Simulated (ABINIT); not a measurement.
**ZnSe (Stilleite): making up for missing bands**

Can a closure trick stand in for empty bands in GW on ZnSe (Stilleite)?

Calculated with ABINIT 10.8.3; PBE and many-body steps on it, plane waves.

### 1. Set-up

It takes space group F-43m (No. 216, cubic). The conventional cell has a = 5.668 Å, b = 5.668 Å, c = 5.668 Å, α = 90.00°, β = 90.00°, γ = 90.00°. Nearest to Zn lie 4 Se at 2.45 Å. Se has 4 Zn at 2.45 Å nearest. Farther neighbours and most contacts between anions are not listed.

The cell and positions come from the Crystallography Open Database and are kept as given unless a step says otherwise.

### 2. Empty states on the mesh, 4×4×4 mesh, 165 bands

This step: ABINIT 10.8.3; DFT, PBE, plane waves, norm-conserving pseudopotentials.

The sums over transitions need many empty states on a uniform mesh; this step solves for them.

run.abi reads:

```
acell 3*1.0 Angstrom
rprim 
  -0.000000000000 2.833800000000 2.833800000000
  2.833800000000 -0.000000000000 2.833800000000
  2.833800000000 2.833800000000 0.000000000000
ntypat 2
znucl 30 34
natom 2
typat 1 2
xred 
  0.000000000000 0.000000000000 0.000000000000
  0.250000000000 0.250000000000 0.250000000000
pp_dirpath "pseudos"
pseudos "Zn.upf, Se.upf"
ecut 48
ngkpt 4 4 4
nshiftk 1
shiftk 0 0 0
kptopt 1
chksymbreak 0
irdden 1
istwfk *1
nband 165
prtvol 0
optdriver 6
gwr_task "HDIAGO"
paral_kgb 0
occopt 1
indata_prefix "in"
outdata_prefix "out"
tmpdata_prefix "tmp"
```

Run with:

```console
OMP_NUM_THREADS=1 mpirun -n 8 abinit run.abi > log
```

Log:

```text
.Version 10.8.3 of ABINIT. v10.8.2 released Aug 2026.

 Symmetries : space group F-4 3 m (#216); Bravais cF (face-center cubic)
[... echo of the input left out ...]
== DATASET  1 ==================================================================
-   mpi_nproc: 8, omp_nthreads: 1 (-1 if OMP is not activated)

--- !DatasetInfo
iteration_state: {dtset: 1, }
dimensions: {natom: 2, nkpt: 8, mband: 165, nsppol: 1, nspinor: 1, nspden: 1, mpw: 4910, }
cutoff_energies: {ecut:  48.0, pawecutdg:  -1.0, }
[...]
Direct band gap semiconductor
 Fundamental gap:     1.289 (eV)
   VBM:     4.164 (eV) at k: [ 0.0000E+00,  0.0000E+00,  0.0000E+00]
   CBM:     5.453 (eV) at k: [ 0.0000E+00,  0.0000E+00,  0.0000E+00]
 Direct gap:         1.289 (eV) at k: [ 0.0000E+00,  0.0000E+00,  0.0000E+00]

== END DATASET(S) ==============================================================
================================================================================

 -outvars: echo values of variables after computation  --------
           etotal      0.0000000000E+00
            nband         165
             nkpt           8
          spgroup         216
 [... the other variables as echoed above ...]

 Calculation completed.
```

Run time: 90 s. Hardware: 8 MPI ranks of Arm Neoverse V2, shared host; peak memory 11 GiB; 12 min of CPU time.

Numbers from this step:

* gap: 1.289 eV
* k of the valence top: 0, 0, 0
* k of the conduction bottom: 0, 0, 0
* least direct gap: 1.289 eV
* k points computed: 8
* lowest point of the top converged band, above the valence top: 110.2710 eV

On this mesh the gap is 1.289 eV.

The density comes from a self-consistent run that is not shown.

### 3. Screening, 4×4×4 mesh, 157 bands, screening to 190.5 eV

The RPA dielectric matrix is built and inverted for each q.

This step: RPA screening on PBE, plane waves, norm-conserving pseudopotentials.

run.abi: that of step 2 with these lines changed.

```diff
@@ -20,10 +20,11 @@
 chksymbreak 0
-irdden 1
 istwfk *1
-nband 165
-prtvol 0
-optdriver 6
-gwr_task "HDIAGO"
-paral_kgb 0
 occopt 1
+irdwfk 1
+optdriver 3
+nband 157
+ecuteps 7
+inclvkb 2
+awtr 1
+symchi 1
 indata_prefix "in"
```

Log:

```text
.Version 10.8.3 of ABINIT. v10.8.2 released Aug 2026.

 Symmetries : space group F-4 3 m (#216); Bravais cF (face-center cubic)
[... echo of the input left out ...]
== DATASET  1 ==================================================================
-   mpi_nproc: 8, omp_nthreads: 1 (-1 if OMP is not activated)

--- !DatasetInfo
iteration_state: {dtset: 1, }
dimensions: {natom: 2, nkpt: 8, mband: 157, nsppol: 1, nspinor: 1, nspden: 1, mpw: 4910, }
cutoff_energies: {ecut:  48.0, pawecutdg:  -1.0, }
electrons: {nelect:   4.40000000E+01, charge:   0.00000000E+00, occopt:   1.00000000E+00, tsmear:   1.00000000E-02, }

 SCREENING: Calculation of the susceptibility and dielectric matrices

 Based on a program developped by R.W. Godby, V. Olevano, G. Onida, and L. Reining.
 Incorporated in ABINIT by V. Olevano, G.-M. Rignanese, and M. Torrent.
.Using double precision arithmetic ; gwpc =  8

[... cell and pseudopotentials left out ...]
--------------------------------------------------------------------------------

 ==== K-mesh for the wavefunctions ====
 Number of points in the irreducible wedge :     8
[... list of points left out ...]
 Together with 24 symmetry operations and time-reversal symmetry
 yields    64 points in the full Brillouin Zone.

 ==== Q-mesh for the screening function ====
 Number of points in the irreducible wedge :     8
[... list of points left out ...]
 Together with 24 symmetry operations and time-reversal symmetry
 yields    64 points in the full Brillouin Zone.

 setmesh: FFT mesh size selected  =    36x   36x   36
          total number of points  =        46656

 vcoul_init : cutoff-mode = AUXILIARY_FUNCTION
 q-points for optical limit:   1
     1)      0.000010    0.000020    0.000030

- screening: taking advantage of time-reversal symmetry
- Maximum band index for partially occupied states nbvw = 22
- Remaining bands to be divided among processors   nbcw = 135
- Number of bands treated by each node ~16

 Number of electrons calculated from density =   44.0000; Expected =   44.0000
 average of density, n =  0.143258
 r_s =    1.1856
 omega_plasma =   36.5103 [eV]

 calculating chi0 at frequencies [eV] :
  1    0.000000E+00    0.000000E+00
  2    0.000000E+00    3.651025E+01

--------------------------------------------------------------------------------
  q-point number  1        q = ( 0.000000, 0.000000, 0.000000) [r.l.u.]
--------------------------------------------------------------------------------
[... chi0 elements left out ...]
 For q-point:  0.000010 0.000020 0.000030
  dielectric constant =  13.5356
  dielectric constant without local fields =  14.4796

  Average fulfillment of the sum rule on Im[epsilon] for q-point    1 :     44.32  [%]
[... wings left out ...]
  q-point number  2        q = ( 0.250000, 0.000000, 0.000000) [r.l.u.]
--------------------------------------------------------------------------------
[... chi0 elements left out ...]
  Average fulfillment of the sum rule on Im[epsilon] for q-point    2 :     51.65  [%]

 [... 6 further q-points ...]
```

Wall time 67 s (8 MPI ranks); peak memory 2.7 GiB.

This step gave:

```yaml
eps_infinity_with_local_fields_on_this_mesh_along_the_program_s_q_direction: 13.54
the_same_without_local_fields: 14.48
plasma_frequency: 36.51 eV
plane_waves_in_the_screening_matrix: 283
```

Local fields lower ε∞ by 7 %. On a Γ-centred mesh this coarse the value itself is usually too large, while a short band sum pulls it down.

### 4. 157 bands

The self-energy is evaluated for the states that the input lists, and the levels follow from it, in one-shot runs by the linearised quasiparticle equation.

This step: G0W0 on PBE, plane waves, norm-conserving pseudopotentials.

run.abi: that of step 3 with these lines changed.

```diff
@@ -23,8 +23,15 @@
 irdwfk 1
-optdriver 3
+optdriver 4
 nband 157
+gwcalctyp 0
+ecutsigx 48
+symsigma 1
+nkptgw 1
+kptgw 
+  0.0000000000 0.0000000000 0.0000000000
+bdgw 
+  20 26
 ecuteps 7
-inclvkb 2
-awtr 1
-symchi 1
+irdscr 1
+ppmodel 1
 indata_prefix "in"
```

Log:

```text
.Version 10.8.3 of ABINIT. v10.8.2 released Aug 2026.

 Symmetries : space group F-4 3 m (#216); Bravais cF (face-center cubic)
[... echo of the input left out ...]
== DATASET  1 ==================================================================
-   mpi_nproc: 8, omp_nthreads: 1 (-1 if OMP is not activated)

--- !DatasetInfo
iteration_state: {dtset: 1, }
dimensions: {natom: 2, nkpt: 8, mband: 157, nsppol: 1, nspinor: 1, nspden: 1, mpw: 4910, }
cutoff_energies: {ecut:  48.0, pawecutdg:  -1.0, }
electrons: {nelect:   4.40000000E+01, charge:   0.00000000E+00, occopt:   1.00000000E+00, tsmear:   1.00000000E-02, }

 SIGMA: Calculation of the GW corrections

 Based on a program developped by R.W. Godby, V. Olevano, G. Onida, and L. Reining.
 Incorporated in ABINIT by V. Olevano, G.-M. Rignanese, and M. Torrent.
.Using double precision arithmetic ; gwpc =  8

[... cell and pseudopotentials left out ...]
--------------------------------------------------------------------------------

 ==== K-mesh for the wavefunctions ====
 Number of points in the irreducible wedge :     8
[... list of points left out ...]
 Together with 24 symmetry operations and time-reversal symmetry
 yields    64 points in the full Brillouin Zone.

 ==== Q-mesh for screening function ====
 Number of points in the irreducible wedge :     8
[... list of points left out ...]
 Together with 24 symmetry operations and time-reversal symmetry
 yields    64 points in the full Brillouin Zone.

 vcoul_init : cutoff-mode = AUXILIARY_FUNCTION
 q-points for optical limit:   1
     1)      0.000010    0.000020    0.000030
 setmesh: FFT mesh size selected  =    48x   48x   48
          total number of points  =       110592

 Number of electrons calculated from density =   44.0000; Expected =   44.0000
 average of density, n =  0.143258
 r_s =    1.1856
 omega_plasma =   36.5103 [eV]

 === KS Band Gaps ===
  >>>> For spin  1
   Minimum direct gap =   1.2885 [eV], located at k-point      :   0.0000  0.0000  0.0000
   Fundamental gap    =   1.2885 [eV], Top of valence bands at :   0.0000  0.0000  0.0000
                                       Bottom of conduction at :   0.0000  0.0000  0.0000
 SIGMA fundamental parameters:
 PLASMON POLE MODEL  1
 number of plane-waves for SigmaX                 4909
 number of plane-waves for SigmaC and W            283
 number of plane-waves for wavefunctions          4909
 number of bands                                   157
 number of independent spin polarizations            1
 number of spinorial components                      1
 number of k-points in IBZ                           8
 number of q-points in IBZ                           8
 number of symmetry operations                      24
 number of k-points in BZ                           64
 number of q-points in BZ                           64
 number of frequencies for dSigma/dE                 9
 frequency step for dSigma/dE [eV]                0.25
 number of omega for Sigma on real axis              0
 max omega for Sigma on real axis  [eV]           0.00
 zcut for avoiding poles [eV]                     0.10

 EPSILON^-1 parameters (SCR file):
 dimension of the eps^-1 matrix on file            283
 dimension of the eps^-1 matrix used               283
 number of plane-waves for wavefunctions          4909
 number of bands                                   157
 number of q-points in IBZ                           8
 number of frequencies                               2
 number of real frequencies                          1
 number of imag frequencies                          1

 matrix elements of self-energy operator (all in [eV])

 Perturbative Calculation

--- !SelfEnergy_ee
iteration_state: {dtset: 1, }
kpoint     : [   0.000,    0.000,    0.000, ]
spin       : 1
KS_gap     :    1.289
QP_gap     :    2.009
Delta_QP_KS:    0.720
data: !SigmaeeData |
     Band     E0 <VxcDFT>   SigX SigC(E0)      Z dSigC/dE  Sig(E)    E-E0       E
       20   4.164 -17.093 -19.827   1.925   0.801  -0.248 -17.741  -0.648   3.516
       21   4.164 -17.093 -19.827   1.925   0.801  -0.248 -17.741  -0.648   3.516
       22   4.164 -17.093 -19.827   1.925   0.801  -0.248 -17.741  -0.648   3.516
       23   5.453 -12.787  -8.817  -3.882   0.818  -0.223 -12.715   0.072   5.525
       24   9.979 -11.028  -6.246  -4.438   0.812  -0.232 -10.748   0.280  10.259
       25   9.979 -11.028  -6.246  -4.438   0.812  -0.232 -10.748   0.280  10.259
       26   9.979 -11.028  -6.246  -4.438   0.812  -0.232 -10.748   0.280  10.259

== END DATASET(S) ==============================================================
================================================================================

 -outvars: echo values of variables after computation  --------
           etotal      0.0000000000E+00
            nband         157
             nkpt           8
          spgroup         216
 [... the other variables as echoed above ...]

 Calculation completed.
```

The job ended after 6.8 s (8 MPI ranks; peak memory 2 GiB; 54 s of CPU time).

This step gave:

* G0W0 gap on the points computed: 2.009 eV
* starting gap on the mesh: 1.289 eV
* k of the valence top: 0, 0, 0
* k of the conduction bottom: 0, 0, 0
* Z at the valence top: 0.801
* Z at the conduction bottom: 0.818
* least direct G0W0 gap on the computed points: 2.009 eV

The gap on the mesh goes from 1.29 eV to 2.01 eV, a correction of +0.72 eV.

### 5. Screening, 4×4×4 mesh, 34 bands, screening to 190.5 eV

This step: RPA screening on PBE, plane waves, norm-conserving pseudopotentials.

run.abi: that of step 4 with these lines changed.

```diff
@@ -23,15 +23,8 @@
 irdwfk 1
-optdriver 4
-nband 157
-gwcalctyp 0
-ecutsigx 48
-symsigma 1
-nkptgw 1
-kptgw 
-  0.0000000000 0.0000000000 0.0000000000
-bdgw 
-  20 26
+optdriver 3
+nband 34
 ecuteps 7
-irdscr 1
-ppmodel 1
+inclvkb 2
+awtr 1
+symchi 1
 indata_prefix "in"
```

Log:

```text
.Version 10.8.3 of ABINIT. v10.8.2 released Aug 2026.

 Symmetries : space group F-4 3 m (#216); Bravais cF (face-center cubic)
[... echo of the input left out ...]
== DATASET  1 ==================================================================
-   mpi_nproc: 8, omp_nthreads: 1 (-1 if OMP is not activated)

--- !DatasetInfo
iteration_state: {dtset: 1, }
dimensions: {natom: 2, nkpt: 8, mband: 34, nsppol: 1, nspinor: 1, nspden: 1, mpw: 4910, }
cutoff_energies: {ecut:  48.0, pawecutdg:  -1.0, }
electrons: {nelect:   4.40000000E+01, charge:   0.00000000E+00, occopt:   1.00000000E+00, tsmear:   1.00000000E-02, }

 SCREENING: Calculation of the susceptibility and dielectric matrices

 Based on a program developped by R.W. Godby, V. Olevano, G. Onida, and L. Reining.
 Incorporated in ABINIT by V. Olevano, G.-M. Rignanese, and M. Torrent.
.Using double precision arithmetic ; gwpc =  8

[... cell and pseudopotentials left out ...]
--------------------------------------------------------------------------------

 ==== K-mesh for the wavefunctions ====
 Number of points in the irreducible wedge :     8
[... list of points left out ...]
 Together with 24 symmetry operations and time-reversal symmetry
 yields    64 points in the full Brillouin Zone.

 ==== Q-mesh for the screening function ====
 Number of points in the irreducible wedge :     8
[... list of points left out ...]
 Together with 24 symmetry operations and time-reversal symmetry
 yields    64 points in the full Brillouin Zone.

 setmesh: FFT mesh size selected  =    36x   36x   36
          total number of points  =        46656

 vcoul_init : cutoff-mode = AUXILIARY_FUNCTION
 q-points for optical limit:   1
     1)      0.000010    0.000020    0.000030

- screening: taking advantage of time-reversal symmetry
- Maximum band index for partially occupied states nbvw = 22
- Remaining bands to be divided among processors   nbcw = 12
- Number of bands treated by each node ~1

 Number of electrons calculated from density =   44.0000; Expected =   44.0000
 average of density, n =  0.143258
 r_s =    1.1856
 omega_plasma =   36.5103 [eV]

 calculating chi0 at frequencies [eV] :
  1    0.000000E+00    0.000000E+00
  2    0.000000E+00    3.651025E+01

--------------------------------------------------------------------------------
  q-point number  1        q = ( 0.000000, 0.000000, 0.000000) [r.l.u.]
--------------------------------------------------------------------------------
[... chi0 elements left out ...]
 For q-point:  0.000010 0.000020 0.000030
  dielectric constant =  13.3460
  dielectric constant without local fields =  14.3808

  Average fulfillment of the sum rule on Im[epsilon] for q-point    1 :      9.09  [%]
[... wings left out ...]
  q-point number  2        q = ( 0.250000, 0.000000, 0.000000) [r.l.u.]
--------------------------------------------------------------------------------
[... chi0 elements left out ...]
  Average fulfillment of the sum rule on Im[epsilon] for q-point    2 :     18.29  [%]

 [... 6 further q-points ...]
```

Wall time 13 s (8 MPI ranks); peak memory 1.9 GiB.

This step gave:

| Property | Result |
| --- | --- |
| ε∞ with local fields, on this mesh, along the program's q direction | 13.35 |
| the same without local fields | 14.38 |
| plasma frequency | 36.51 eV |
| plane waves in the screening matrix | 283 |

### 6. 34 bands

This step: G0W0 on PBE, plane waves, norm-conserving pseudopotentials.

run.abi: that of step 5 with these lines changed.

```diff
@@ -23,8 +23,15 @@
 irdwfk 1
-optdriver 3
+optdriver 4
 nband 34
+gwcalctyp 0
+ecutsigx 48
+symsigma 1
+nkptgw 1
+kptgw 
+  0.0000000000 0.0000000000 0.0000000000
+bdgw 
+  20 26
 ecuteps 7
-inclvkb 2
-awtr 1
-symchi 1
+irdscr 1
+ppmodel 1
 indata_prefix "in"
```

Log:

```text
.Version 10.8.3 of ABINIT. v10.8.2 released Aug 2026.

 Symmetries : space group F-4 3 m (#216); Bravais cF (face-center cubic)
[... echo of the input left out ...]
== DATASET  1 ==================================================================
-   mpi_nproc: 8, omp_nthreads: 1 (-1 if OMP is not activated)

--- !DatasetInfo
iteration_state: {dtset: 1, }
dimensions: {natom: 2, nkpt: 8, mband: 34, nsppol: 1, nspinor: 1, nspden: 1, mpw: 4910, }
cutoff_energies: {ecut:  48.0, pawecutdg:  -1.0, }
electrons: {nelect:   4.40000000E+01, charge:   0.00000000E+00, occopt:   1.00000000E+00, tsmear:   1.00000000E-02, }

 SIGMA: Calculation of the GW corrections

 Based on a program developped by R.W. Godby, V. Olevano, G. Onida, and L. Reining.
 Incorporated in ABINIT by V. Olevano, G.-M. Rignanese, and M. Torrent.
.Using double precision arithmetic ; gwpc =  8

[... cell and pseudopotentials left out ...]
--------------------------------------------------------------------------------

 ==== K-mesh for the wavefunctions ====
 Number of points in the irreducible wedge :     8
[... list of points left out ...]
 Together with 24 symmetry operations and time-reversal symmetry
 yields    64 points in the full Brillouin Zone.

 ==== Q-mesh for screening function ====
 Number of points in the irreducible wedge :     8
[... list of points left out ...]
 Together with 24 symmetry operations and time-reversal symmetry
 yields    64 points in the full Brillouin Zone.

 vcoul_init : cutoff-mode = AUXILIARY_FUNCTION
 q-points for optical limit:   1
     1)      0.000010    0.000020    0.000030
 setmesh: FFT mesh size selected  =    48x   48x   48
          total number of points  =       110592

 Number of electrons calculated from density =   44.0000; Expected =   44.0000
[...]
number of q-points in BZ                           64
 number of frequencies for dSigma/dE                 9
 frequency step for dSigma/dE [eV]                0.25
 number of omega for Sigma on real axis              0
 max omega for Sigma on real axis  [eV]           0.00
 zcut for avoiding poles [eV]                     0.10

 EPSILON^-1 parameters (SCR file):
 dimension of the eps^-1 matrix on file            283
 dimension of the eps^-1 matrix used               283
 number of plane-waves for wavefunctions          4909
 number of bands                                    34
 number of q-points in IBZ                           8
 number of frequencies                               2
 number of real frequencies                          1
 number of imag frequencies                          1

 matrix elements of self-energy operator (all in [eV])

 Perturbative Calculation

--- !SelfEnergy_ee
iteration_state: {dtset: 1, }
kpoint     : [   0.000,    0.000,    0.000, ]
spin       : 1
KS_gap     :    1.289
QP_gap     :    2.090
Delta_QP_KS:    0.801
data: !SigmaeeData |
     Band     E0 <VxcDFT>   SigX SigC(E0)      Z dSigC/dE  Sig(E)    E-E0       E
       20   4.164 -17.093 -19.827   2.960   0.797  -0.254 -16.913   0.180   4.344
       21   4.164 -17.093 -19.827   2.960   0.797  -0.254 -16.913   0.180   4.344
       22   4.164 -17.093 -19.827   2.960   0.797  -0.254 -16.913   0.180   4.344
       23   5.453 -12.787  -8.817  -2.769   0.816  -0.225 -11.807   0.981   6.434
       24   9.979 -11.028  -6.246  -3.129   0.814  -0.228  -9.682   1.346  11.325
       25   9.979 -11.028  -6.246  -3.129   0.814  -0.228  -9.682   1.346  11.325
       26   9.979 -11.028  -6.246  -3.129   0.814  -0.228  -9.682   1.346  11.325

== END DATASET(S) ==============================================================
================================================================================

 -outvars: echo values of variables after computation  --------
           etotal      0.0000000000E+00
            nband          34
             nkpt           8
          spgroup         216
 [... the other variables as echoed above ...]

 Calculation completed.
```

The job ended after 5.7 s (8 MPI ranks; peak memory 0.36 GiB).

This step gave:

| Quantity | Value |
| --- | --- |
| G0W0 gap on the points computed | 2.09 eV |
| starting gap on the mesh | 1.289 eV |
| k of the valence top | 0, 0, 0 |
| k of the conduction bottom | 0, 0, 0 |
| Z at the valence top | 0.797 |
| Z at the conduction bottom | 0.816 |
| least direct G0W0 gap on the computed points | 2.09 eV |

Against G0W0 in ABINIT (4×4×4 mesh, 157 bands, screening to 190.5 eV, Godby-Needs plasmon pole), the gap moves by +0.081 eV.

(Continued in part 2 of 2.)

[Paths, hosts, dates, memory and timing lines, banners, echoed tables and standing remarks are left out of the program output.]

[Logs are printed without paths, hosts, clocks, repeated set-up lines and the standing remarks that a program may print on its own settings, such as how far it seeks lower states.]

[Runs of the session that timed out or met a known fault of the program may be left out.]

[Hosts, paths, dates, database ids (printed as entryN), source tags and the programs' standing remarks are cut or masked in the printed files.]

[G0W0 gaps are taken among the corrected bands and points alone; a level outside them can change the order at an edge.]

[Where the unnamed code stands beside ABINIT at settings called matched, ABINIT's density can come from a denser mesh and the files from another edition; pairs whose starting gaps differed by over 0.03 eV were left out, so agreement reads better than it is.]
